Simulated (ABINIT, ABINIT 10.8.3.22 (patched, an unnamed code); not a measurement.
## LiBH4 (F-43m): G0W0 on several meshes in ABINIT

How does the mesh move the gap of LiBH4 (F-43m)?

Calculated with ABINIT 10.8.3.22 (patched build); PBEsol and many-body steps on it, plane waves.

### Step 1. The structure

The structure is cubic, space group F-43m (No. 216). Conventional cell: a = 5.711 Å, b = 5.711 Å, c = 5.711 Å, α = 90.00°, β = 90.00°, γ = 90.00°. Nearest to Li lie 12 H at 2.37 Å. B has 4 H at 1.22 Å nearest. H has 1 B at 1.22 Å nearest. Farther neighbours are not listed.

The cell and positions are those that the Materials Project relaxed with its own functionals (PBE, PBE+U or r2SCAN), kept fixed.

### Step 2. Empty states on the mesh, 4×4×4 mesh, 157 bands

This step: ABINIT 10.8.3.22 (patched build); DFT, PBEsol, plane waves, norm-conserving pseudopotentials.

The sums over transitions need many empty states on a uniform mesh; this step solves for them.

run.abi

```
acell 3*1.0 Angstrom
rprim 
  0.000000000000 2.855319000000 2.855319000000
  2.855319000000 0.000000000000 2.855319000000
  2.855319000000 2.855319000000 -0.000000000000
ntypat 3
znucl 3 5 1
natom 6
typat 1 2 3 3 3 3
xred 
  0.000000000000 0.000000000000 0.000000000000
  0.500000000000 0.500000000000 0.500000000000
  0.376786667500 0.376786667500 0.376786667500
  0.869639997500 0.376786667500 0.376786667500
  0.376786667500 0.376786667500 0.869639997500
  0.376786667500 0.869639997500 0.376786667500
pp_dirpath "pseudos"
pseudos "Li.upf, B.upf, H.upf"
ecut 34
ngkpt 4 4 4
nshiftk 1
shiftk 0 0 0
kptopt 1
chksymbreak 0
iscf -2
irdden 1
istwfk *1
nband 157
nbdbuf 14
tolwfr 1e-09
nstep 60
prtvol 0
indata_prefix "in"
outdata_prefix "out"
tmpdata_prefix "tmp"
```

Launch:

```
$ abinit run.abi > log
```

Numbers of over 12 decimals in the logs are rounded to 6 here.

The program printed:

```text
.Version 10.8.3.22 of ABINIT. v10.8.2 released Aug 2026.

 Symmetries : space group F-4 3 m (#216); Bravais cF (face-center cubic)
[... echo of the input left out ...]
== DATASET  1 ==================================================================
-   mpi_nproc: 1, omp_nthreads: -1 (-1 if OMP is not activated)

--- !DatasetInfo
iteration_state: {dtset: 1, }
dimensions: {natom: 6, nkpt: 8, mband: 157, nsppol: 1, nspinor: 1, nspden: 1, mpw: 2996, }
cutoff_energies: {ecut:  34.0, pawecutdg:  -1.0, }
[...]
3.84443    3.89112    3.89112    3.89112    4.05679    4.05679    4.16467    4.21194
   4.21194    4.21194    4.25436    4.25436    4.25436    4.27851    4.32857    4.32932
   4.33094    4.33449    4.34123    4.34347    4.34440
 prteigrs : prtvol=0 or 1, do not print more k-points.

== END DATASET(S) ==============================================================
================================================================================

 -outvars: echo values of variables after computation  --------
            nband         157
             nkpt           8
          spgroup         216
 [... the other variables as echoed above ...]

 Calculation completed.
```

Run time: 97 s. Hardware: 1 MPI rank of Arm Neoverse V2, shared host; peak memory 0.13 GiB.

This step gave:

| Quantity | Value |
| --- | --- |
| gap | 5.992 eV |
| k of the valence top | 0, 0, 0 |
| k of the conduction bottom | 0.5, 0, 0 |
| least direct gap | 6.297 eV |
| k points computed | 8 |
| lowest point of the top converged band, above the valence top | 113.4688 eV |

On this mesh the gap is 5.992 eV.

The density comes from a self-consistent run that is not shown.

### Step 3. Screening, 4×4×4 mesh, 61 bands, screening to 141.5 eV

The RPA dielectric matrix is built and inverted for each q.

This step: RPA screening on PBEsol, plane waves, norm-conserving pseudopotentials.

Edit run.abi of step 2 so:

```diff
@@ -24,10 +24,11 @@
 chksymbreak 0
-iscf -2
-irdden 1
 istwfk *1
-nband 157
-nbdbuf 14
-tolwfr 1e-09
-nstep 60
-prtvol 0
+occopt 1
+irdwfk 1
+optdriver 3
+nband 61
+ecuteps 5.2
+inclvkb 2
+awtr 1
+symchi 1
 indata_prefix "in"
```

Launch:

```
$ abinit run.abi > log
```

The program printed:

```text
.Version 10.8.3.22 of ABINIT. v10.8.2 released Aug 2026.

 Symmetries : space group F-4 3 m (#216); Bravais cF (face-center cubic)
[... echo of the input left out ...]
== DATASET  1 ==================================================================
-   mpi_nproc: 1, omp_nthreads: -1 (-1 if OMP is not activated)

--- !DatasetInfo
iteration_state: {dtset: 1, }
dimensions: {natom: 6, nkpt: 8, mband: 61, nsppol: 1, nspinor: 1, nspden: 1, mpw: 2996, }
cutoff_energies: {ecut:  34.0, pawecutdg:  -1.0, }
electrons: {nelect:   1.00000000E+01, charge:   0.00000000E+00, occopt:   1.00000000E+00, tsmear:   1.00000000E-02, }

 SCREENING: Calculation of the susceptibility and dielectric matrices

 Based on a program developped by R.W. Godby, V. Olevano, G. Onida, and L. Reining.
 Incorporated in ABINIT by V. Olevano, G.-M. Rignanese, and M. Torrent.
.Using double precision arithmetic ; gwpc =  8

[... cell and pseudopotentials left out ...]
--------------------------------------------------------------------------------

 ==== K-mesh for the wavefunctions ====
 Number of points in the irreducible wedge :     8
[... list of points left out ...]
 Together with 24 symmetry operations and time-reversal symmetry
 yields    64 points in the full Brillouin Zone.

 ==== Q-mesh for the screening function ====
 Number of points in the irreducible wedge :     8
[... list of points left out ...]
 Together with 24 symmetry operations and time-reversal symmetry
 yields    64 points in the full Brillouin Zone.

 setmesh: FFT mesh size selected  =    27x   27x   27
          total number of points  =        19683

 vcoul_init : cutoff-mode = AUXILIARY_FUNCTION
 q-points for optical limit:   1
     1)      0.000010    0.000020    0.000030

- screening: taking advantage of time-reversal symmetry
- Maximum band index for partially occupied states nbvw = 5
- Remaining bands to be divided among processors   nbcw = 56
- Number of bands treated by each node ~56

 Number of electrons calculated from density =   10.0000; Expected =   10.0000
 average of density, n =  0.031828
 r_s =    1.9575
 omega_plasma =   17.2092 [eV]

 calculating chi0 at frequencies [eV] :
  1    0.000000E+00    0.000000E+00
  2    0.000000E+00    1.720919E+01

--------------------------------------------------------------------------------
  q-point number  1        q = ( 0.000000, 0.000000, 0.000000) [r.l.u.]
--------------------------------------------------------------------------------
[... chi0 elements left out ...]
 For q-point:  0.000010 0.000020 0.000030
  dielectric constant =   2.8962
  dielectric constant without local fields =   3.2688

  Average fulfillment of the sum rule on Im[epsilon] for q-point    1 :     74.46  [%]
[... wings left out ...]
  q-point number  2        q = ( 0.250000, 0.000000, 0.000000) [r.l.u.]
--------------------------------------------------------------------------------
[... chi0 elements left out ...]
  Average fulfillment of the sum rule on Im[epsilon] for q-point    2 :     85.57  [%]

 [... 6 further q-points ...]
```

Run time: 15 s. Hardware: 1 MPI rank; peak memory 0.24 GiB.

Numbers from this step:

```yaml
eps_infinity_with_local_fields_on_this_mesh_along_the_program_s_q_direction: 2.896
the_same_without_local_fields: 3.269
plasma_frequency: 17.21 eV
plane_waves_in_the_screening_matrix: 169
```

Local fields lower ε∞ by 11 %. On a Γ-centred mesh this coarse the value itself is usually too large, while a short band sum pulls it down.

### Step 4. 4×4×4

The self-energy is evaluated for the states that the input lists, and the levels follow from it, in one-shot runs by the linearised quasiparticle equation.

This step: G0W0 on PBEsol, plane waves, norm-conserving pseudopotentials.

Edit run.abi of step 3 so:

```diff
@@ -27,8 +27,17 @@
 irdwfk 1
-optdriver 3
+optdriver 4
 nband 61
+gwcalctyp 0
+ecutsigx 34
+symsigma 1
+nkptgw 2
+kptgw 
+  0.0000000000 0.0000000000 0.0000000000
+  0.5000000000 0.0000000000 0.0000000000
+bdgw 
+  3 9
+  4 8
 ecuteps 5.2
-inclvkb 2
-awtr 1
-symchi 1
+irdscr 1
+ppmodel 1
 indata_prefix "in"
```

Launch:

```
$ abinit run.abi > log
```

The program printed:

```text
.Version 10.8.3.22 of ABINIT. v10.8.2 released Aug 2026.

 Symmetries : space group F-4 3 m (#216); Bravais cF (face-center cubic)
[... echo of the input left out ...]
== DATASET  1 ==================================================================
-   mpi_nproc: 1, omp_nthreads: -1 (-1 if OMP is not activated)

--- !DatasetInfo
iteration_state: {dtset: 1, }
dimensions: {natom: 6, nkpt: 8, mband: 61, nsppol: 1, nspinor: 1, nspden: 1, mpw: 2996, }
cutoff_energies: {ecut:  34.0, pawecutdg:  -1.0, }
electrons: {nelect:   1.00000000E+01, charge:   0.00000000E+00, occopt:   1.00000000E+00, tsmear:   1.00000000E-02, }

 SIGMA: Calculation of the GW corrections

 Based on a program developped by R.W. Godby, V. Olevano, G. Onida, and L. Reining.
 Incorporated in ABINIT by V. Olevano, G.-M. Rignanese, and M. Torrent.
.Using double precision arithmetic ; gwpc =  8

[... cell and pseudopotentials left out ...]
--------------------------------------------------------------------------------

 ==== K-mesh for the wavefunctions ====
 Number of points in the irreducible wedge :     8
[... list of points left out ...]
 Together with 24 symmetry operations and time-reversal symmetry
 yields    64 points in the full Brillouin Zone.

 ==== Q-mesh for screening function ====
 Number of points in the irreducible wedge :     8
[... list of points left out ...]
 Together with 24 symmetry operations and time-reversal symmetry
 yields    64 points in the full Brillouin Zone.

 vcoul_init : cutoff-mode = AUXILIARY_FUNCTION
 q-points for optical limit:   1
     1)      0.000010    0.000020    0.000030
 setmesh: FFT mesh size selected  =    45x   45x   45
          total number of points  =        91125

 Number of electrons calculated from density =   10.0000; Expected =   10.0000
 average of density, n =  0.031828
 r_s =    1.9575
 omega_plasma =   17.2092 [eV]

 === KS Band Gaps ===
  >>>> For spin  1
   Minimum direct gap =   6.2975 [eV], located at k-point      :   0.5000  0.0000  0.0000
   Fundamental gap    =   5.9924 [eV], Top of valence bands at :   0.0000  0.0000  0.0000
                                       Bottom of conduction at :   0.5000  0.0000  0.0000
 SIGMA fundamental parameters:
 PLASMON POLE MODEL  1
 number of plane-waves for SigmaX                 2975
 number of plane-waves for SigmaC and W            169
 number of plane-waves for wavefunctions          2975
 number of bands                                    61
 number of independent spin polarizations            1
 number of spinorial components                      1
 number of k-points in IBZ                           8
 number of q-points in IBZ                           8
 number of symmetry operations                      24
 number of k-points in BZ                           64
 number of q-points in BZ                           64
 number of frequencies for dSigma/dE                 9
 frequency step for dSigma/dE [eV]                0.25
 number of omega for Sigma on real axis              0
 max omega for Sigma on real axis  [eV]           0.00
 zcut for avoiding poles [eV]                     0.10

 EPSILON^-1 parameters (SCR file):
 dimension of the eps^-1 matrix on file            169
 dimension of the eps^-1 matrix used               169
 number of plane-waves for wavefunctions          2975
 number of bands                                    61
 number of q-points in IBZ                           8
 number of frequencies                               2
 number of real frequencies                          1
 number of imag frequencies                          1

 matrix elements of self-energy operator (all in [eV])

 Perturbative Calculation

--- !SelfEnergy_ee
iteration_state: {dtset: 1, }
kpoint     : [   0.000,    0.000,    0.000, ]
spin       : 1
KS_gap     :    7.219
QP_gap     :    9.838
Delta_QP_KS:    2.620
data: !SigmaeeData |
     Band     E0 <VxcDFT>   SigX SigC(E0)      Z dSigC/dE  Sig(E)    E-E0       E
        3  -1.929 -12.774 -16.783   2.201   0.797  -0.254 -14.216  -1.442  -3.371
        4  -1.929 -12.774 -16.783   2.201   0.797  -0.254 -14.216  -1.442  -3.371
        5  -1.929 -12.774 -16.783   2.201   0.797  -0.254 -14.216  -1.442  -3.371
        6   5.290  -9.998  -5.046  -3.518   0.822  -0.217  -8.820   1.178   6.468
        7   6.874  -8.805  -3.908  -3.385   0.834  -0.199  -7.544   1.261   8.134
        8   6.874  -8.805  -3.908  -3.385   0.834  -0.199  -7.544   1.261   8.134
[...]
--- !SelfEnergy_ee
iteration_state: {dtset: 1, }
kpoint     : [   0.500,    0.000,    0.000, ]
spin       : 1
KS_gap     :    6.297
QP_gap     :    8.789
Delta_QP_KS:    2.491
data: !SigmaeeData |
     Band     E0 <VxcDFT>   SigX SigC(E0)      Z dSigC/dE  Sig(E)    E-E0       E
[...]
6   4.063  -8.521  -4.170  -3.134   0.838  -0.193  -7.501   1.019   5.083
        7   6.420  -7.795  -3.007  -3.381   0.841  -0.189  -6.611   1.183   7.604
        8   6.420  -7.795  -3.007  -3.381   0.841  -0.189  -6.611   1.183   7.604

== END DATASET(S) ==============================================================
================================================================================

 -outvars: echo values of variables after computation  --------
           etotal      0.0000000000E+00
            nband          61
             nkpt           8
          spgroup         216
 [... the other variables as echoed above ...]

 Calculation completed.
```

Elapsed: 11 s, on 1 MPI rank; peak memory 0.25 GiB.

This step gave:

- G0W0 gap on the points computed: 8.454 eV
- starting gap on the mesh: 5.992 eV
- k of the valence top: 0, 0, 0
- k of the conduction bottom: 0.5, 0, 0
- Z at the valence top: 0.797
- Z at the conduction bottom: 0.838
- least direct G0W0 gap on the computed points: 8.789 eV

The gap on the mesh goes from 5.99 eV to 8.45 eV, a correction of +2.46 eV.

### Step 5. Empty states on the mesh, 6×6×6 mesh, 67 bands

This step: DFT, PBEsol, plane waves, norm-conserving pseudopotentials.

Edit run.abi of step 4 so:

```diff
@@ -19,3 +19,3 @@
 ecut 34
-ngkpt 4 4 4
+ngkpt 6 6 6
 nshiftk 1
@@ -24,20 +24,10 @@
 chksymbreak 0
+iscf -2
+irdden 1
 istwfk *1
-occopt 1
-irdwfk 1
-optdriver 4
-nband 61
-gwcalctyp 0
-ecutsigx 34
-symsigma 1
-nkptgw 2
-kptgw 
-  0.0000000000 0.0000000000 0.0000000000
-  0.5000000000 0.0000000000 0.0000000000
-bdgw 
-  3 9
-  4 8
-ecuteps 5.2
-irdscr 1
-ppmodel 1
+nband 67
+nbdbuf 6
+tolwfr 1e-09
+nstep 60
+prtvol 0
 indata_prefix "in"
```

Launch:

```
$ abinit run.abi > log
```

The program printed:

```text
.Version 10.8.3.22 of ABINIT. v10.8.2 released Aug 2026.

 Symmetries : space group F-4 3 m (#216); Bravais cF (face-center cubic)
[... echo of the input left out ...]
== DATASET  1 ==================================================================
-   mpi_nproc: 1, omp_nthreads: -1 (-1 if OMP is not activated)

--- !DatasetInfo
iteration_state: {dtset: 1, }
dimensions: {natom: 6, nkpt: 16, mband: 67, nsppol: 1, nspinor: 1, nspden: 1, mpw: 2993, }
cutoff_energies: {ecut:  34.0, pawecutdg:  -1.0, }
[...]
1.68694    1.71217    1.71217    1.73644    1.73644    1.73644    1.76686    1.79256
   1.79256    1.79256    1.87085    2.11040    2.27300    2.27300    2.27300    2.39728
   2.39729    2.49688    2.49689
 prteigrs : prtvol=0 or 1, do not print more k-points.

== END DATASET(S) ==============================================================
================================================================================

 -outvars: echo values of variables after computation  --------
            nband          67
             nkpt          16
          spgroup         216
 [... the other variables as echoed above ...]

 Calculation completed.
```

Run time: 56 s. Hardware: 1 MPI rank; peak memory 0.11 GiB.

Numbers from this step:

```yaml
gap: 5.992 eV
k_of_the_valence_top: 0, 0, 0
k_of_the_conduction_bottom: 0.5, 0, 0
least_direct_gap: 6.297 eV
k_points_computed: 16
lowest_point_of_the_top_converged_band_above_the_valence_top: 60.1780 eV
```

On this mesh the gap is 5.992 eV.

(Part 1 of 2 ends here.)

[Paths, hosts, dates, memory and timing lines, banners, echoed tables and standing remarks are left out of the program output.]

[Logs are printed without paths, hosts, clocks, repeated set-up lines and the standing remarks that a program may print on its own settings, such as how far it seeks lower states.]

[Runs of the session that timed out or met a known fault of the program may be left out.]

[Hosts, paths, dates, database ids (printed as entryN), source tags and the programs' standing remarks are cut or masked in the printed files.]

[G0W0 gaps are taken among the corrected bands and points alone; a level outside them can change the order at an edge.]

[Where the unnamed code stands beside ABINIT at settings called matched, ABINIT's density can come from a denser mesh and the files from another edition; pairs whose starting gaps differed by over 0.03 eV were left out, so agreement reads better than it is.]
